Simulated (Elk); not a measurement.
# E(M) of HfCo, part 2 of 2

Wanted: E(M) for HfCo, to see how near it is to a magnetic instability.

Elk 11.2.3 (patched build); PBE; all-electron APW+lo, Dirac cores, scalar-relativistic bands.

So far. Step 2 (The free run): After 21 cycles the largest moment stands at 1.14 μB. Step 3 (Moment fixed at 0.8 μB): It lies 37.5 meV a cell above the free run.

## (4) Moment fixed at 1.2 μB

The input, elk.in:

```
tasks
  1

xctype
  20

rgkmax
  7.0

nempty
  20

swidth
  0.002

reducebf
  0.5

epsengy
  1e-05

maxscl
  120

lmaxi
  3

vkloff
  0.500000 0.500000 0.500000

spinpol
  .true.

fsmtype
  1

momfix
  0.000000 0.000000 1.200000

taufsm
  0.005

sppath
  './'

avec
  5.97909345832 0.00000000000 0.00000000000
  0.00000000000 5.97909345832 0.00000000000
  0.00000000000 0.00000000000 5.97909345832

atoms
  2
  'Hf.in'
  1
  0.5000000000 0.5000000000 0.5000000000   0.000000 0.000000 0.000000
  'Co.in'
  1
  0.0000000000 0.0000000000 0.0000000000   0.000000 0.000000 -0.000060

ngridk
  4 4 4
```

Command:

```console
$ OMP_NUM_THREADS=2 elk
```

Numbers of over 12 decimals in the logs are rounded to 6 here.

Log:

```text
Warning(gndstate): core states of species 2 leak from the muffin-tin :   0.5715553782E-03

--- INFO.OUT ---
┌─────────────────────────┐
│ Elk code version 11.2.3 │
└─────────────────────────┘

All units are atomic (Hartree, Bohr, etc.)

┌──────────────────────────────────────────┐
│ Ground-state run resuming from STATE.OUT │
└──────────────────────────────────────────┘

Lattice vectors :
   5.979093458       0.000000000       0.000000000
   0.000000000       5.979093458       0.000000000
   0.000000000       0.000000000       5.979093458
[...]
total charge                :    99.00000000
 error                       :   0.1448891381E-02

Moments :
 interstitial                :  -0.1972124025E-01
 muffin-tins
  species : 1 (Hf)
   atom 1                    :  -0.1627941915E-02
  species : 2 (Co)
   atom 1                    :    1.221364200
 total in muffin-tins        :    1.219736258
 total moment                :    1.200015018

FSM global effective field   :  -0.2089192087E-01

┌──────────────────────────────┐
│ Self-consistent loop stopped │
└──────────────────────────────┘

Warning : core states of species 2 leak from the muffin-tin :   0.5715553782E-03

Wrote STATE.OUT

[key lines of the parts left out:]
total energy                :     -16491.324202733
```

It took 50 s on 2 threads of Arm Neoverse V2, shared host; peak memory 0.18 GiB; 92 s of CPU time.

Read from the output:

| Property | Result |
| --- | --- |
| magnetization | 1.200 μB |

It lies 105 meV a cell above the free run.

## (5) Moment fixed at 1.599 μB

elk.in, as its differences from that of step 4:

```diff
@@ -37,3 +37,3 @@
 momfix
-  0.000000 0.000000 1.200000
+  0.000000 0.000000 1.599000
```

Command:

```console
$ OMP_NUM_THREADS=2 elk
```

Log:

```text
Warning(gndstate): core states of species 2 leak from the muffin-tin :   0.5711184926E-03

--- INFO.OUT ---
┌─────────────────────────┐
│ Elk code version 11.2.3 │
└─────────────────────────┘

All units are atomic (Hartree, Bohr, etc.)

┌──────────────────────────────────────────┐
│ Ground-state run resuming from STATE.OUT │
└──────────────────────────────────────────┘

Lattice vectors :
   5.979093458       0.000000000       0.000000000
   0.000000000       5.979093458       0.000000000
   0.000000000       0.000000000       5.979093458
[...]
total charge                :    99.00000000
 error                       :   0.1420343034E-02

Moments :
 interstitial                :   0.7756948203E-01
 muffin-tins
  species : 1 (Hf)
   atom 1                    :   0.1418911549
  species : 2 (Co)
   atom 1                    :    1.379542259
 total in muffin-tins        :    1.521433414
 total moment                :    1.599002896

FSM global effective field   :  -0.2179314919E-01

┌──────────────────────────────┐
│ Self-consistent loop stopped │
└──────────────────────────────┘

Warning : core states of species 2 leak from the muffin-tin :   0.5711184926E-03

Wrote STATE.OUT

[key lines of the parts left out:]
total energy                :     -16491.315629425
```

The job ended after 48 s (2 threads; peak memory 0.18 GiB; 89 s of CPU time).

Read from the output:

```
magnetization : 1.599 μB
```

It lies 338 meV a cell above the free run.

## (6) Moment fixed at 0.6 μB

elk.in, as its differences from that of step 5:

```diff
@@ -37,3 +37,3 @@
 momfix
-  0.000000 0.000000 1.599000
+  0.000000 0.000000 0.600000
```

Command:

```console
$ OMP_NUM_THREADS=2 elk
```

Log:

```text
Warning(gndstate): failed to reach self-consistency after 120 loops
Warning(gndstate): core states of species 2 leak from the muffin-tin :   0.5742516412E-03

--- INFO.OUT ---
┌─────────────────────────┐
│ Elk code version 11.2.3 │
└─────────────────────────┘

All units are atomic (Hartree, Bohr, etc.)

┌──────────────────────────────────────────┐
│ Ground-state run resuming from STATE.OUT │
└──────────────────────────────────────────┘

Lattice vectors :
   5.979093458       0.000000000       0.000000000
[...]
total charge                :    99.00000000
[...]
Moments :
 interstitial                :  -0.5482060547E-01
 muffin-tins
  species : 1 (Hf)
   atom 1                    :  -0.8065523054E-01
  species : 2 (Co)
   atom 1                    :   0.7359538303
 total in muffin-tins        :   0.6552985998
 total moment                :   0.6004779943

FSM global effective field   :   0.6602066522E-02

┌──────────────────────────────┐
│ Self-consistent loop stopped │
└──────────────────────────────┘

Warning : core states of species 2 leak from the muffin-tin :   0.5742516412E-03

Wrote STATE.OUT

[key lines of the parts left out:]
total energy                :     -16491.325393633
```

Wall time 1.8 min (2 threads); peak memory 0.19 GiB.

The run stopped without converging, so none of its numbers is a property of the system.

More loops from the saved state are the next try.

After 120 loops the RMS change of the potential stands at 1e-05 Ha, and it does not fall steadily.

## (7) E(M)

In all 9 moments were held (0, 0.2, 0.4, 0.6, 0.8, 1, 1.2, 1.399, 1.599 μB), each run going on from a saved state. The curve holds those that converged and the free run; sizes are given without sign.

Energy over the lowest against total spin moment:

```
total spin moment (μB a cell)  energy over the lowest (meV a cell)
                        0.800                                 37.5
                        0.999                                    0
                        1.200                                  105
                        1.399                                  220
                        1.599                                  338
```

The slope dE/dM read from the holding field by total spin moment:

```
total spin moment (μB a cell)  slope dE/dM read from the holding field (meV/μB)
                        0.800                                              -211
                        1.200                                               568
                        1.399                                               587
                        1.599                                               593
```

## (8) What came out

```
moment of the free run     : 0.999 μB a cell
moment of the lowest point : 0.999 μB a cell
```

**Reading.** The curve is lowest at 0.999 μB a cell and has risen by 338 meV at 1.60 μB. The mesh is coarse, so moments near whole numbers and kinks in the slope can come from the sampling. 5 of 9 held runs did not converge (0.6, 0.4, 0.2, 0, 1 μB), so the curve is unknown there, but for the point that the free run covers, and other minima can't be ruled out. The field's energy is not in the curve.

[Logs and program files are shortened in this print: banners, set-up blocks, solver, clock and traceback lines can be left out without a mark of their own.]

[Logs are printed without paths, hosts, clocks, repeated set-up lines and the standing remarks that a program may print on its own settings, such as how far it seeks lower states.]

[Hosts, paths, dates, database ids (printed as entryN), source tags and the programs' standing remarks are cut or masked in the printed files.]

[Where a cell is said to come from a database of computed structures, the database is the Materials Project.]
